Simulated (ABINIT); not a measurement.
# Beyond one shot: CsBr (Pm-3m), part 2 of 2

Wanted: G0W0 and self-consistent gaps of CsBr (Pm-3m), with the cost of the cycles.

ABINIT 10.8.3; PBE and many-body steps on it, plane waves. Known limits of the many-body steps: not at the basis limit; no spin-orbit coupling; coarse k mesh.

So far. Step 4 (G0W0): The gap on the mesh goes from 4.53 eV to 6.21 eV, a correction of +1.69 eV. Step 5 (QSGW, cycle 1): Against G0W0 in ABINIT (2×2×2 mesh, 40 bands, screening to 87.1 eV, Godby-Needs plasmon pole), the gap moves by +0.326 eV.

The database entry behind the starting cell differs from later determinations by our own check (0.1 to 0.3 % short, probably kX units), so it need not match the best structure at ambient conditions.

## 6. Screening, 2×2×2 mesh, 40 bands, screening to 87.1 eV

This step: RPA screening on PBE, plane waves, norm-conserving pseudopotentials.

run.abi reads:

```
acell 3*1.0 Angstrom
rprim 
  4.286000000000 0.000000000000 0.000000000000
  0.000000000000 4.286000000000 0.000000000000
  0.000000000000 0.000000000000 4.286000000000
ntypat 2
znucl 55 35
natom 2
typat 1 2
xred 
  0.000000000000 0.000000000000 0.000000000000
  0.500000000000 0.500000000000 0.500000000000
pp_dirpath "pseudos"
pseudos "Cs.upf, Br.upf"
ecut 19
ngkpt 2 2 2
nshiftk 1
shiftk 0 0 0
kptopt 1
chksymbreak 0
istwfk *1
occopt 1
irdwfk 1
optdriver 3
nband 40
ecuteps 3.2
inclvkb 2
awtr 1
symchi 1
gwcalctyp 28
mbpt_sciss 2.405 eV
nqptdm 1
qptdm 
  0 0 0
indata_prefix "in"
outdata_prefix "out"
tmpdata_prefix "tmp"
```

The run is started by

```bash
$ OMP_NUM_THREADS=1 mpirun -n 4 abinit run.abi > log
```

Numbers of over 12 decimals in the logs are rounded to 6 here.

The program printed:

```text
.Version 10.8.3 of ABINIT. v10.8.2 released Aug 2026.

 Symmetries : space group Pm -3 m (#221); Bravais cP (primitive cubic)
[... echo of the input left out ...]
== DATASET  1 ==================================================================
-   mpi_nproc: 4, omp_nthreads: 1 (-1 if OMP is not activated)

--- !DatasetInfo
iteration_state: {dtset: 1, }
dimensions: {natom: 2, nkpt: 4, mband: 40, nsppol: 1, nspinor: 1, nspden: 1, mpw: 2176, }
cutoff_energies: {ecut:  19.0, pawecutdg:  -1.0, }
electrons: {nelect:   1.60000000E+01, charge:   0.00000000E+00, occopt:   1.00000000E+00, tsmear:   1.00000000E-02, }

 SCREENING: Calculation of the susceptibility and dielectric matrices

 Based on a program developped by R.W. Godby, V. Olevano, G. Onida, and L. Reining.
 Incorporated in ABINIT by V. Olevano, G.-M. Rignanese, and M. Torrent.
.Using double precision arithmetic ; gwpc =  8

[... cell and pseudopotentials left out ...]
--------------------------------------------------------------------------------

 ==== K-mesh for the wavefunctions ====
 Number of points in the irreducible wedge :     4
[... list of points left out ...]
 Together with 48 symmetry operations and time-reversal symmetry
 yields     8 points in the full Brillouin Zone.

 ==== Q-mesh for the screening function ====
 Number of points in the irreducible wedge :     4
[... list of points left out ...]
 Together with 48 symmetry operations and time-reversal symmetry
 yields     8 points in the full Brillouin Zone.

 setmesh: FFT mesh size selected  =    24x   24x   24
          total number of points  =        13824

 vcoul_init : cutoff-mode = AUXILIARY_FUNCTION
 q-points for optical limit:   1
     1)      0.000010    0.000020    0.000030

 Dielectric matrix will be calculated only for some
 selected q points provided by the user through the input variables
 nqptdm and qptdm

- screening: taking advantage of time-reversal symmetry
- Maximum band index for partially occupied states nbvw = 8
- Remaining bands to be divided among processors   nbcw = 32
- Number of bands treated by each node ~8

 rdqps: reading QP wavefunctions of the previous step
        looking for file in_QPS
 file not found, 1st iteration initialized with KS eigenelements

 screening : performing a first self-consistency
 update of the energies in W by a scissor operator
 applying a scissor operator of [eV] :   2.405

 Number of electrons calculated from density =   16.0000; Expected =   16.0000
 average of density, n =  0.030114
 r_s =    1.9940
 omega_plasma =   16.7394 [eV]

 calculating chi0 at frequencies [eV] :
  1    0.000000E+00    0.000000E+00
  2    0.000000E+00    1.673937E+01

--------------------------------------------------------------------------------
  q-point number  1        q = ( 0.000000, 0.000000, 0.000000) [r.l.u.]
--------------------------------------------------------------------------------
[... chi0 elements left out ...]
 For q-point:  0.000010 0.000020 0.000030
  dielectric constant =   2.9047
  dielectric constant without local fields =   3.3211

  Average fulfillment of the sum rule on Im[epsilon] for q-point    1 :     63.18  [%]
[... wings left out ...]
== END DATASET(S) ==============================================================
================================================================================

 -outvars: echo values of variables after computation  --------
           etotal      0.0000000000E+00
            nband          40
             nkpt           4
          spgroup         221
 [... the other variables as echoed above ...]

 Calculation completed.
```

Run time: 2.8 s. Hardware: 4 MPI ranks of Arm Neoverse V1, shared host; peak memory 0.1 GiB.

This step gave:

```
ε∞ with local fields, on this mesh, along the program's q direction : 2.905
the same without local fields                                       : 3.321
plasma frequency                                                    : 16.74 eV
plane waves in the screening matrix                                 : 147
```

This screening uses the functional's bands under a rigid shift, the mean opening of the cycle before.

## 7. Screening, 2×2×2 mesh, 40 bands, screening to 87.1 eV

This step: RPA screening on PBE from quasiparticle energies and orbitals, plane waves, norm-conserving pseudopotentials.

Changes to run.abi since step 6:

```diff
@@ -29,7 +29,9 @@
 symchi 1
+irdqps 1
 gwcalctyp 28
-mbpt_sciss 2.405 eV
-nqptdm 1
+nqptdm 3
 qptdm 
-  0 0 0
+  0.5000000000 0.0000000000 0.0000000000
+  0.5000000000 0.5000000000 0.0000000000
+  0.5000000000 0.5000000000 0.5000000000
 indata_prefix "in"
```

mrgscr.stdin reads:

```
2
merged
q0_SCR
out_SCR
1
```

The run is started by

```bash
$ OMP_NUM_THREADS=1 mpirun -n 4 abinit run.abi > log; mrgscr < mrgscr.stdin
```

The program printed:

```text
.Version 10.8.3 of ABINIT. v10.8.2 released Aug 2026.

 Symmetries : space group Pm -3 m (#221); Bravais cP (primitive cubic)
[... echo of the input left out ...]
== DATASET  1 ==================================================================
-   mpi_nproc: 4, omp_nthreads: 1 (-1 if OMP is not activated)

--- !DatasetInfo
iteration_state: {dtset: 1, }
dimensions: {natom: 2, nkpt: 4, mband: 40, nsppol: 1, nspinor: 1, nspden: 1, mpw: 2176, }
cutoff_energies: {ecut:  19.0, pawecutdg:  -1.0, }
[...]
q-point number  1        q = ( 0.500000, 0.000000, 0.000000) [r.l.u.]
--------------------------------------------------------------------------------
[... chi0 elements left out ...]
  Average fulfillment of the sum rule on Im[epsilon] for q-point    2 :     84.26  [%]

--------------------------------------------------------------------------------
  q-point number  2        q = ( 0.500000, 0.500000, 0.000000) [r.l.u.]
--------------------------------------------------------------------------------
[... chi0 elements left out ...]
  Average fulfillment of the sum rule on Im[epsilon] for q-point    3 :     77.07  [%]

 [... 1 further q-points ...]
```

Wall time 2.8 s (4 MPI ranks); peak memory 0.08 GiB; 11 s of CPU time.

This step gave:

```yaml
plasma_frequency: 16.74 eV
plane_waves_in_the_screening_matrix: 147
```

This screening reads the quasiparticle levels of the cycle before.

## 8. QSGW, cycle 2

The corrected levels of the last cycle go back in.

This step: QSGW on PBE, plane waves, norm-conserving pseudopotentials.

Changes to run.abi since step 7:

```diff
@@ -23,12 +23,10 @@
 irdwfk 1
-optdriver 3
+optdriver 4
 nband 40
-ecuteps 3.2
-inclvkb 2
-awtr 1
-symchi 1
-irdqps 1
 gwcalctyp 28
-nqptdm 3
-qptdm 
+ecutsigx 19
+symsigma 0
+nkptgw 4
+kptgw 
+  0.0000000000 0.0000000000 0.0000000000
   0.5000000000 0.0000000000 0.0000000000
@@ -36,2 +34,11 @@
   0.5000000000 0.5000000000 0.5000000000
+bdgw 
+  1 14
+  1 14
+  1 14
+  1 14
+ecuteps 3.2
+irdscr 1
+ppmodel 1
+irdqps 1
 indata_prefix "in"
```

The run is started by

```bash
$ OMP_NUM_THREADS=1 mpirun -n 4 abinit run.abi > log
```

The program printed:

```text
.Version 10.8.3 of ABINIT. v10.8.2 released Aug 2026.

 Symmetries : space group Pm -3 m (#221); Bravais cP (primitive cubic)
[... echo of the input left out ...]
== DATASET  1 ==================================================================
-   mpi_nproc: 4, omp_nthreads: 1 (-1 if OMP is not activated)

--- !DatasetInfo
iteration_state: {dtset: 1, }
dimensions: {natom: 2, nkpt: 4, mband: 40, nsppol: 1, nspinor: 1, nspden: 1, mpw: 2176, }
cutoff_energies: {ecut:  19.0, pawecutdg:  -1.0, }
[...]
.  kptgw no:  2; Maximum DeltaE = (  -1.462   0.015) for band index:  2
.  kptgw no:  3; Maximum DeltaE = (  -2.006   0.011) for band index:  1
.  kptgw no:  4; Maximum DeltaE = (  -3.349   0.081) for band index:  1

== END DATASET(S) ==============================================================
================================================================================

 -outvars: echo values of variables after computation  --------
           etotal      0.0000000000E+00
            nband          40
             nkpt           4
          spgroup         221
 [... the other variables as echoed above ...]

 Calculation completed.
```

Run time: 5.4 s. Hardware: 4 MPI ranks; peak memory 0.48 GiB; 21 s of CPU time.

This step gave:

| Quantity | Value |
| --- | --- |
| quasiparticle gap on the mesh | 7.025 eV |
| gap of the density functional on the mesh | 4.527 eV |
| k of the valence top | 0, 0, 0 |
| k of the conduction bottom | 0, 0, 0 |
| least direct quasiparticle gap on the computed points | 7.025 eV |

Against the cycle before, the gap moves by +0.485 eV.

## 9. Screening, 2×2×2 mesh, 40 bands, screening to 87.1 eV

This step: RPA screening on PBE, plane waves, norm-conserving pseudopotentials.

Changes to run.abi since step 8:

```diff
@@ -23,22 +23,13 @@
 irdwfk 1
-optdriver 4
+optdriver 3
 nband 40
+ecuteps 3.2
+inclvkb 2
+awtr 1
+symchi 1
 gwcalctyp 28
-ecutsigx 19
-symsigma 0
-nkptgw 4
-kptgw 
-  0.0000000000 0.0000000000 0.0000000000
-  0.5000000000 0.0000000000 0.0000000000
-  0.5000000000 0.5000000000 0.0000000000
-  0.5000000000 0.5000000000 0.5000000000
-bdgw 
-  1 14
-  1 14
-  1 14
-  1 14
-ecuteps 3.2
-irdscr 1
-ppmodel 1
-irdqps 1
+mbpt_sciss 2.814 eV
+nqptdm 1
+qptdm 
+  0 0 0
 indata_prefix "in"
```

The program printed:

```text
.Version 10.8.3 of ABINIT. v10.8.2 released Aug 2026.

 Symmetries : space group Pm -3 m (#221); Bravais cP (primitive cubic)
[... echo of the input left out ...]
== DATASET  1 ==================================================================
-   mpi_nproc: 4, omp_nthreads: 1 (-1 if OMP is not activated)

--- !DatasetInfo
iteration_state: {dtset: 1, }
dimensions: {natom: 2, nkpt: 4, mband: 40, nsppol: 1, nspinor: 1, nspden: 1, mpw: 2176, }
cutoff_energies: {ecut:  19.0, pawecutdg:  -1.0, }
[...]
[... chi0 elements left out ...]
 For q-point:  0.000010 0.000020 0.000030
  dielectric constant =   2.8372
  dielectric constant without local fields =   3.2327

  Average fulfillment of the sum rule on Im[epsilon] for q-point    1 :     64.40  [%]
[... wings left out ...]
== END DATASET(S) ==============================================================
================================================================================

 -outvars: echo values of variables after computation  --------
           etotal      0.0000000000E+00
            nband          40
             nkpt           4
          spgroup         221
 [... the other variables as echoed above ...]

 Calculation completed.
```

Wall time 2.8 s (4 MPI ranks); peak memory 0.1 GiB; 11 s of CPU time.

Numbers from this step:

```
ε∞ with local fields, on this mesh, along the program's q direction : 2.837
the same without local fields                                       : 3.233
plasma frequency                                                    : 16.74 eV
plane waves in the screening matrix                                 : 147
```

This screening uses the functional's bands under a rigid shift, the mean opening of the cycle before.

## 10. Screening, 2×2×2 mesh, 40 bands, screening to 87.1 eV

This step: RPA screening on PBE from quasiparticle energies and orbitals, plane waves, norm-conserving pseudopotentials.

Changes to run.abi since step 9:

```diff
@@ -29,7 +29,9 @@
 symchi 1
+irdqps 1
 gwcalctyp 28
-mbpt_sciss 2.814 eV
-nqptdm 1
+nqptdm 3
 qptdm 
-  0 0 0
+  0.5000000000 0.0000000000 0.0000000000
+  0.5000000000 0.5000000000 0.0000000000
+  0.5000000000 0.5000000000 0.5000000000
 indata_prefix "in"
```

mrgscr.stdin is that of step 7.

The run is started by

```bash
$ OMP_NUM_THREADS=1 mpirun -n 4 abinit run.abi > log; mrgscr < mrgscr.stdin
```

The program printed:

```text
.Version 10.8.3 of ABINIT. v10.8.2 released Aug 2026.

 Symmetries : space group Pm -3 m (#221); Bravais cP (primitive cubic)
[... echo of the input left out ...]
== DATASET  1 ==================================================================
-   mpi_nproc: 4, omp_nthreads: 1 (-1 if OMP is not activated)

--- !DatasetInfo
iteration_state: {dtset: 1, }
dimensions: {natom: 2, nkpt: 4, mband: 40, nsppol: 1, nspinor: 1, nspden: 1, mpw: 2176, }
cutoff_energies: {ecut:  19.0, pawecutdg:  -1.0, }
[...]
q-point number  1        q = ( 0.500000, 0.000000, 0.000000) [r.l.u.]
--------------------------------------------------------------------------------
[... chi0 elements left out ...]
  Average fulfillment of the sum rule on Im[epsilon] for q-point    2 :     85.57  [%]

--------------------------------------------------------------------------------
  q-point number  2        q = ( 0.500000, 0.500000, 0.000000) [r.l.u.]
--------------------------------------------------------------------------------
[... chi0 elements left out ...]
  Average fulfillment of the sum rule on Im[epsilon] for q-point    3 :     78.34  [%]

 [... 1 further q-points ...]
```

Elapsed: 2.7 s, on 4 MPI ranks; peak memory 0.08 GiB.

This step gave:

```yaml
plasma_frequency: 16.74 eV
plane_waves_in_the_screening_matrix: 147
```

This screening reads the quasiparticle levels of the cycle before.

## 11. QSGW, cycle 3

This step: QSGW on PBE, plane waves, norm-conserving pseudopotentials.

Changes to run.abi since step 10:

```diff
@@ -23,12 +23,10 @@
 irdwfk 1
-optdriver 3
+optdriver 4
 nband 40
-ecuteps 3.2
-inclvkb 2
-awtr 1
-symchi 1
-irdqps 1
 gwcalctyp 28
-nqptdm 3
-qptdm 
+ecutsigx 19
+symsigma 0
+nkptgw 4
+kptgw 
+  0.0000000000 0.0000000000 0.0000000000
   0.5000000000 0.0000000000 0.0000000000
@@ -36,2 +34,11 @@
   0.5000000000 0.5000000000 0.5000000000
+bdgw 
+  1 14
+  1 14
+  1 14
+  1 14
+ecuteps 3.2
+irdscr 1
+ppmodel 1
+irdqps 1
 indata_prefix "in"
```

The run is started by

```bash
$ OMP_NUM_THREADS=1 mpirun -n 4 abinit run.abi > log
```

The program printed:

```text
.Version 10.8.3 of ABINIT. v10.8.2 released Aug 2026.

 Symmetries : space group Pm -3 m (#221); Bravais cP (primitive cubic)
[... echo of the input left out ...]
== DATASET  1 ==================================================================
-   mpi_nproc: 4, omp_nthreads: 1 (-1 if OMP is not activated)

--- !DatasetInfo
iteration_state: {dtset: 1, }
dimensions: {natom: 2, nkpt: 4, mband: 40, nsppol: 1, nspinor: 1, nspden: 1, mpw: 2176, }
cutoff_energies: {ecut:  19.0, pawecutdg:  -1.0, }
[...]
.  kptgw no:  2; Maximum DeltaE = (   0.452   0.140) for band index:  1
.  kptgw no:  3; Maximum DeltaE = (   0.498   0.065) for band index:  2
.  kptgw no:  4; Maximum DeltaE = (   1.091  -0.013) for band index:  1

== END DATASET(S) ==============================================================
================================================================================

 -outvars: echo values of variables after computation  --------
           etotal      0.0000000000E+00
            nband          40
             nkpt           4
          spgroup         221
 [... the other variables as echoed above ...]

 Calculation completed.
```

Wall time 5.3 s (4 MPI ranks); peak memory 0.41 GiB.

Numbers from this step:

```
quasiparticle gap on the mesh                         : 7.034 eV
gap of the density functional on the mesh             : 4.527 eV
k of the valence top                                  : 0, 0, 0
k of the conduction bottom                            : 0, 0, 0
least direct quasiparticle gap on the computed points : 7.034 eV
```

Against the cycle before, the gap moves by +0.009 eV.

## 12. Side by side

Times are wall times on 4 MPI ranks of Arm Neoverse V1, shared host, good to a factor of about two. A run's time includes the screening step that it read.

```
          run   mesh  bands  screening cutoff (eV)  DFT gap (eV)  gap on the mesh (eV)  direct (eV)  ε∞ used   time
         G0W0  2×2×2     40                   87.1         4.527                 6.214        6.214     3.46  5.9 s
QSGW, cycle 1  2×2×2     40                   87.1         4.527                 6.540        6.540     3.46  8.4 s
QSGW, cycle 2  2×2×2     40                   87.1         4.527                 7.025        7.025     2.90   11 s
QSGW, cycle 3  2×2×2     40                   87.1         4.527                 7.034        7.034     2.84   11 s
```

## 13. Results

```yaml
g0w0: 6.214 eV
qsgw_cycle_1: 6.540 eV
qsgw_cycle_2: 7.025 eV
qsgw_cycle_3: 7.034 eV
known_limits: not at the basis limit; no spin-orbit coupling; coarse k mesh
```

**Reading.** Only the bands that the input lists are updated; the others, empty or deep, keep the functional's energies or take a rigid shift. QSGW ends at 7.03 eV, +0.82 eV from G0W0, after 3 cycles that took 27 s beside the first screening; the last moved the gap by 0.009 eV. Bands and cutoff are finite, so the gap is not at the basis limit. The miss can reach some tenths of an eV and take either sign; the mesh is an error of its own. The 2×2×2 mesh is coarse for this cell, which bears on the long-range parts of exchange and screening. In the updated screening the q = 0 part is built from Kohn-Sham bands under a rigid shift, the other q from the quasiparticle levels. The many-body steps are scalar-relativistic: spin-orbit coupling is not in them.

[Paths, hosts, dates, memory and timing lines, banners, echoed tables and standing remarks are left out of the program output.]

[Logs are printed without paths, hosts, clocks, repeated set-up lines and the standing remarks that a program may print on its own settings, such as how far it seeks lower states.]

[Runs of the session that timed out or met a known fault of the program may be left out.]

[Hosts, paths, dates, database ids (printed as entryN), source tags and the programs' standing remarks are cut or masked in the printed files.]

[G0W0 gaps are taken among the corrected bands and points alone; a level outside them can change the order at an edge.]

[Where the unnamed code stands beside ABINIT at settings called matched, ABINIT's density can come from a denser mesh and the files from another edition; pairs whose starting gaps differed by over 0.03 eV were left out, so agreement reads better than it is.]
